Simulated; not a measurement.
# SrMgF4 (Cmc2_1): the host for defect calculations, part 2 of 3

Aim: the runs on the perfect crystal SrMgF4 (Cmc2_1) that a defect calculation needs first.

Plane-wave PAW DFT, PBEsol; single point of the host's primitive cell on a dense mesh (the session's first sound run).

So far: The structure; Primitive cell on a dense mesh; Self-consistent run.

### Step 4. Defect free supercell relaxed from its symmetric sites

This cell, the one that will hold the defects, is built from the relaxed host. Its coarser k-points can move the atoms a little, so it is relaxed from the symmetric sites, as the reference for the test of stability.

This step: plane-wave PAW DFT, PBEsol; relaxation of the defect-free supercell from its symmetric sites.

Input file pristine.symmetric/input.yaml:

```yaml
crystal:
  lattice:
    - [7.8590821163, 0.0, 0.0]
    - [0.0, 0.0, -11.2108873891]
    - [-1.9647705291, 7.240989046, 0.0]
  atoms:
    - { symbol: Sr, position: [0.3298903996, 0.4803588708, 0.3195615986] }
    - { symbol: Sr, position: [0.1701096004, 0.2303588708, 0.6804384014] }
    - { symbol: Mg, position: [0.0419932118, 0.2025373456, 0.1679728471] }
    - { symbol: Mg, position: [0.4580067882, 0.4525373456, 0.8320271529] }
    - { symbol: F, position: [0.0806917875, 0.345915896, 0.32276715] }
    - { symbol: F, position: [0.4193082125, 0.095915896, 0.67723285] }
    - { symbol: F, position: [0.4823765501, 0.2831784404, 0.9295062003] }
    - { symbol: F, position: [0.0176234499, 0.0331784404, 0.0704937997] }
    - { symbol: F, position: [0.101067264, 0.1063861089, 0.4042690559] }
    - { symbol: F, position: [0.398932736, 0.3563861089, 0.5957309441] }
    - { symbol: F, position: [0.2929141262, 0.1901328384, 0.1716565046] }
    - { symbol: F, position: [0.2070858738, 0.4401328384, 0.8283434954] }
    - { symbol: Sr, position: [0.3298903996, 0.9803588708, 0.3195615986] }
    - { symbol: Sr, position: [0.1701096004, 0.7303588707, 0.6804384014] }
    - { symbol: Mg, position: [0.0419932118, 0.7025373456, 0.1679728471] }
    - { symbol: Mg, position: [0.4580067882, 0.9525373456, 0.8320271529] }
    - { symbol: F, position: [0.0806917875, 0.845915896, 0.32276715] }
    - { symbol: F, position: [0.4193082125, 0.595915896, 0.67723285] }
    - { symbol: F, position: [0.4823765501, 0.7831784404, 0.9295062003] }
    - { symbol: F, position: [0.0176234499, 0.5331784404, 0.0704937997] }
    - { symbol: F, position: [0.101067264, 0.6063861089, 0.4042690559] }
    - { symbol: F, position: [0.398932736, 0.8563861089, 0.5957309441] }
    - { symbol: F, position: [0.2929141262, 0.6901328384, 0.1716565046] }
    - { symbol: F, position: [0.2070858738, 0.9401328384, 0.8283434954] }
    - { symbol: Sr, position: [0.8298903996, 0.4803588708, 0.3195615986] }
    - { symbol: Sr, position: [0.6701096004, 0.2303588708, 0.6804384014] }
    - { symbol: Mg, position: [0.5419932118, 0.2025373456, 0.1679728471] }
    - { symbol: Mg, position: [0.9580067882, 0.4525373456, 0.8320271529] }
    - { symbol: F, position: [0.5806917875, 0.345915896, 0.32276715] }
    - { symbol: F, position: [0.9193082125, 0.095915896, 0.67723285] }
    - { symbol: F, position: [0.9823765501, 0.2831784404, 0.9295062003] }
    - { symbol: F, position: [0.5176234499, 0.0331784404, 0.0704937997] }
    - { symbol: F, position: [0.601067264, 0.1063861089, 0.4042690559] }
    - { symbol: F, position: [0.898932736, 0.3563861089, 0.5957309441] }
    - { symbol: F, position: [0.7929141262, 0.1901328384, 0.1716565046] }
    - { symbol: F, position: [0.7070858738, 0.4401328384, 0.8283434954] }
    - { symbol: Sr, position: [0.8298903996, 0.9803588708, 0.3195615986] }
    - { symbol: Sr, position: [0.6701096004, 0.7303588707, 0.6804384014] }
    - { symbol: Mg, position: [0.5419932118, 0.7025373456, 0.1679728471] }
    - { symbol: Mg, position: [0.9580067882, 0.9525373456, 0.8320271529] }
    - { symbol: F, position: [0.5806917875, 0.845915896, 0.32276715] }
    - { symbol: F, position: [0.9193082125, 0.595915896, 0.67723285] }
    - { symbol: F, position: [0.9823765501, 0.7831784404, 0.9295062003] }
    - { symbol: F, position: [0.5176234499, 0.5331784404, 0.0704937997] }
    - { symbol: F, position: [0.601067264, 0.6063861089, 0.4042690559] }
    - { symbol: F, position: [0.898932736, 0.8563861089, 0.5957309441] }
    - { symbol: F, position: [0.7929141262, 0.6901328384, 0.1716565046] }
    - { symbol: F, position: [0.7070858738, 0.9401328384, 0.8283434954] }
basis:
  ecutwfc: 420
  xc_grid: 2
hamiltonian:
  xc: pbesol
kpoints:
  mp_grid: { grid: [1, 1, 1] }
scf:
  occupations: { method: fermi_dirac, width: 0.01 }
  max_iter: 80
output:
  forces: true
relax:
  f_tol: 0.01
  max_steps: 60
  escape_saddle: false
checkpoint:
  write: "../pristine.symmetric.run"
  compress: false
  write_wavefunctions: false
  write_every: 100000
```

Command:

```bash
$ dft run input.yaml --threads 4 --pin off --max-ram 7536MiB --backend cpu --events-out ev --progress --plain --runs-dir out
```

Numbers of over 12 decimals in the logs are rounded to 6 here.

Log:

```text
[... repeated set-up lines and file paths are left out, and long positions are rounded to six places ...]
[...]
Crystal: 48 atoms, lattice volume = 637.984 Å³
Basis set: ecut = 420 eV, 12475 PW (Γ), exchange–correlation on 108×150×108 points (8 copies of the dense FFT grid, shifted against one another)
Bands: 240, of which v1, the nominal top of the filled ones, is band 192 counted from 1 (191 counted from 0)
Symmetry: 8 space group operations
[...]
k-points: 1
[...]
SCF iter   1: F=—  HF=-68937.461913 eV  |F-HF|=—  |Δ(HF+E_count)|=         —  Δρ=1.36e-2  dr2=7.13e-1  ethr=1.77e-3  ⟨swp⟩=8.0  Hψ=1190  notcnv=0  defer=5
[...]
SCF iter   6: F=-68937.263910 eV  HF=-68937.263909 eV  |F-HF|=1.59e-6  |Δ(HF+E_count)|=   2.76e-8  Δρ=1.73e-5  dr2=1.57e-6  ethr=6.51e-10  ⟨swp⟩=3.0  Hψ=946  notcnv=0
SCF 1 converged in 6 iterations: F = -68937.263910 eV  dr2 = 1.57e-6
[...]
relax step   1: F+E_penalty+E_count = -68937.26391022 eV  Δ(F+E_penalty+E_count) = +0.000e0 eV  max|allowed force component| = 1.944e-2 eV/Å  Δτ_max = 0.0000 Å  (6 SCF iters, dr2 threshold 2.50e-6 eV, accepted)
[... the SCF cycles and remarks between the steps are left out from here to the last step ...]
relax step   2: F+E_penalty+E_count = -68937.26453603 eV  Δ(F+E_penalty+E_count) = -6.258e-4 eV  max|allowed force component| = 1.802e-2 eV/Å  Δτ_max = 0.0050 Å  (6 SCF iters, accepted)
SCF iter   1: F=—  HF=-68937.265361 eV  |F-HF|=—  |Δ(HF+E_count)|=         —  Δρ=1.80e-4  dr2=2.04e-4  ethr=4.74e-7  ⟨swp⟩=3.0  Hψ=393  notcnv=0  defer=41
[...]
SCF iter   5: F=-68937.264797 eV  HF=-68937.264797 eV  |F-HF|=4.32e-9  |Δ(HF+E_count)|=   2.28e-8  Δρ=2.77e-6  dr2=3.66e-8  ethr=2.60e-11  ⟨swp⟩=4.0  Hψ=788  notcnv=0
SCF 3 converged in 5 iterations: F = -68937.264797 eV  dr2 = 3.66e-8
relax step   3: F+E_penalty+E_count = -68937.26479717 eV  Δ(F+E_penalty+E_count) = -2.611e-4 eV  max|allowed force component| = 8.789e-3 eV/Å  Δτ_max = 0.0014 Å  (5 SCF iters, accepted)
SCF converged after 5 iterations
Free energy (F): -68937.264797 eV
[...]
Internal energy: -68937.264797 eV  (E = F + TS)
E sigma→0 (E₀):  -68937.264797 eV
Fermi energy:    6.379598 eV
[...]
--- Forces (eV/Å), atoms counted from 1 ---
  atom   1  Sr    -0.00214223     0.00116120     0.00237456
  atom   2  Sr     0.00214223    -0.00116120     0.00237456
  atom   3  Mg     0.00037030     0.00878915    -0.00754864
  atom   4  Mg    -0.00037030    -0.00878915    -0.00754864
  atom   5  F     -0.00048189    -0.00319012     0.00202401
  atom   6  F      0.00048189     0.00319012     0.00202401
  atom   7  F     -0.00010969    -0.00394226     0.00473709
  atom   8  F      0.00010969     0.00394226     0.00473709
  atom   9  F      0.00132040    -0.00213490    -0.00201100
  atom  10  F     -0.00132040     0.00213490    -0.00201100
  atom  11  F     -0.00058569    -0.00461658     0.00043963
  atom  12  F      0.00058569     0.00461658     0.00043963
  atom  13  Sr    -0.00214223     0.00116120     0.00237456
  atom  14  Sr     0.00214223    -0.00116120     0.00237456
  atom  15  Mg     0.00037030     0.00878915    -0.00754864
  atom  16  Mg    -0.00037030    -0.00878915    -0.00754864
  atom  17  F     -0.00048189    -0.00319012     0.00202401
  atom  18  F      0.00048189     0.00319012     0.00202401
  atom  19  F     -0.00010969    -0.00394226     0.00473709
  atom  20  F      0.00010969     0.00394226     0.00473709
  atom  21  F      0.00132040    -0.00213490    -0.00201100
  atom  22  F     -0.00132040     0.00213490    -0.00201100
  atom  23  F     -0.00058569    -0.00461658     0.00043963
  atom  24  F      0.00058569     0.00461658     0.00043963
  atom  25  Sr    -0.00214223     0.00116120     0.00237456
  atom  26  Sr     0.00214223    -0.00116120     0.00237456
  atom  27  Mg     0.00037030     0.00878915    -0.00754864
  atom  28  Mg    -0.00037030    -0.00878915    -0.00754864
  atom  29  F     -0.00048189    -0.00319012     0.00202401
  atom  30  F      0.00048189     0.00319012     0.00202401
  atom  31  F     -0.00010969    -0.00394226     0.00473709
  atom  32  F      0.00010969     0.00394226     0.00473709
  atom  33  F      0.00132040    -0.00213490    -0.00201100
  atom  34  F     -0.00132040     0.00213490    -0.00201100
  atom  35  F     -0.00058569    -0.00461658     0.00043963
  atom  36  F      0.00058569     0.00461658     0.00043963
  atom  37  Sr    -0.00214223     0.00116120     0.00237456
  atom  38  Sr     0.00214223    -0.00116120     0.00237456
  atom  39  Mg     0.00037030     0.00878915    -0.00754864
  atom  40  Mg    -0.00037030    -0.00878915    -0.00754864
  atom  41  F     -0.00048189    -0.00319012     0.00202401
  atom  42  F      0.00048189     0.00319012     0.00202401
  atom  43  F     -0.00010969    -0.00394226     0.00473709
  atom  44  F      0.00010969     0.00394226     0.00473709
  atom  45  F      0.00132040    -0.00213490    -0.00201100
  atom  46  F     -0.00132040     0.00213490    -0.00201100
  atom  47  F     -0.00058569    -0.00461658     0.00043963
  atom  48  F      0.00058569     0.00461658     0.00043963
  max |Σ_I F_I| component: 1.25e-4 eV/Å
--- Relaxed structure (3 steps of the walk, 3 accepted, 0 SCFs on fresh bases) ---
  F+E_penalty+E_count = -68937.26479717 eV   max|allowed force component| = 8.789e-3 eV/Å
  atoms:
    - { symbol: Sr, position: [0.329761, 0.480397, 0.319268] }
    - { symbol: Sr, position: [0.170239, 0.230397, 0.680732] }
    - { symbol: Mg, position: [0.042047, 0.202491, 0.167963] }
    - { symbol: Mg, position: [0.457953, 0.452491, 0.832037] }
    - { symbol: F, position: [0.080738, 0.345771, 0.322851] }
    - { symbol: F, position: [0.419262, 0.095771, 0.677149] }
    - { symbol: F, position: [0.482322, 0.283045, 0.929410] }
    - { symbol: F, position: [0.017678, 0.033045, 0.070590] }
    - { symbol: F, position: [0.101480, 0.106687, 0.404578] }
    - { symbol: F, position: [0.398520, 0.356687, 0.595422] }
    - { symbol: F, position: [0.292904, 0.190118, 0.171436] }
    - { symbol: F, position: [0.207096, 0.440118, 0.828564] }
    - { symbol: Sr, position: [0.329761, 0.980397, 0.319268] }
    - { symbol: Sr, position: [0.170239, 0.730397, 0.680732] }
    - { symbol: Mg, position: [0.042047, 0.702491, 0.167963] }
    - { symbol: Mg, position: [0.457953, 0.952491, 0.832037] }
    - { symbol: F, position: [0.080738, 0.845771, 0.322851] }
    - { symbol: F, position: [0.419262, 0.595771, 0.677149] }
    - { symbol: F, position: [0.482322, 0.783045, 0.929410] }
    - { symbol: F, position: [0.017678, 0.533045, 0.070590] }
    - { symbol: F, position: [0.101480, 0.606687, 0.404578] }
    - { symbol: F, position: [0.398520, 0.856687, 0.595422] }
    - { symbol: F, position: [0.292904, 0.690118, 0.171436] }
    - { symbol: F, position: [0.207096, 0.940118, 0.828564] }
    - { symbol: Sr, position: [0.829761, 0.480397, 0.319268] }
    - { symbol: Sr, position: [0.670239, 0.230397, 0.680732] }
    - { symbol: Mg, position: [0.542047, 0.202491, 0.167963] }
    - { symbol: Mg, position: [0.957953, 0.452491, 0.832037] }
    - { symbol: F, position: [0.580738, 0.345771, 0.322851] }
    - { symbol: F, position: [0.919262, 0.095771, 0.677149] }
    - { symbol: F, position: [0.982322, 0.283045, 0.929410] }
    - { symbol: F, position: [0.517678, 0.033045, 0.070590] }
    - { symbol: F, position: [0.601480, 0.106687, 0.404578] }
    - { symbol: F, position: [0.898520, 0.356687, 0.595422] }
    - { symbol: F, position: [0.792904, 0.190118, 0.171436] }
    - { symbol: F, position: [0.707096, 0.440118, 0.828564] }
    - { symbol: Sr, position: [0.829761, 0.980397, 0.319268] }
    - { symbol: Sr, position: [0.670239, 0.730397, 0.680732] }
    - { symbol: Mg, position: [0.542047, 0.702491, 0.167963] }
    - { symbol: Mg, position: [0.957953, 0.952491, 0.832037] }
    - { symbol: F, position: [0.580738, 0.845771, 0.322851] }
    - { symbol: F, position: [0.919262, 0.595771, 0.677149] }
    - { symbol: F, position: [0.982322, 0.783045, 0.929410] }
    - { symbol: F, position: [0.517678, 0.533045, 0.070590] }
    - { symbol: F, position: [0.601480, 0.606687, 0.404578] }
    - { symbol: F, position: [0.898520, 0.856687, 0.595422] }
    - { symbol: F, position: [0.792904, 0.690118, 0.171436] }
    - { symbol: F, position: [0.707096, 0.940118, 0.828564] }
```

Elapsed: 4.9 s, on 4 threads of Intel Xeon Platinum 8375C at 2.90GHz (Ice Lake), shared host; peak memory 0.84 GiB; 17 s of CPU time.

Hardly anything moved in the relaxation; the energy changed by under 0.2 meV an atom.

(Continued in part 3 of 3.)

[Logs are printed without paths, hosts, clocks, repeated set-up lines and the standing remarks that a program may print on its own settings, such as how far it seeks lower states.]

[Hosts, paths, dates, database ids (printed as entryN), source tags and the programs' standing remarks are cut or masked in the printed files.]

[Runs of the host that timed out are not shown.]

[For some hosts the program warned that the k-mesh of the response run may be too coarse for force constants and the static dielectric constant; such warnings are not always shown.]
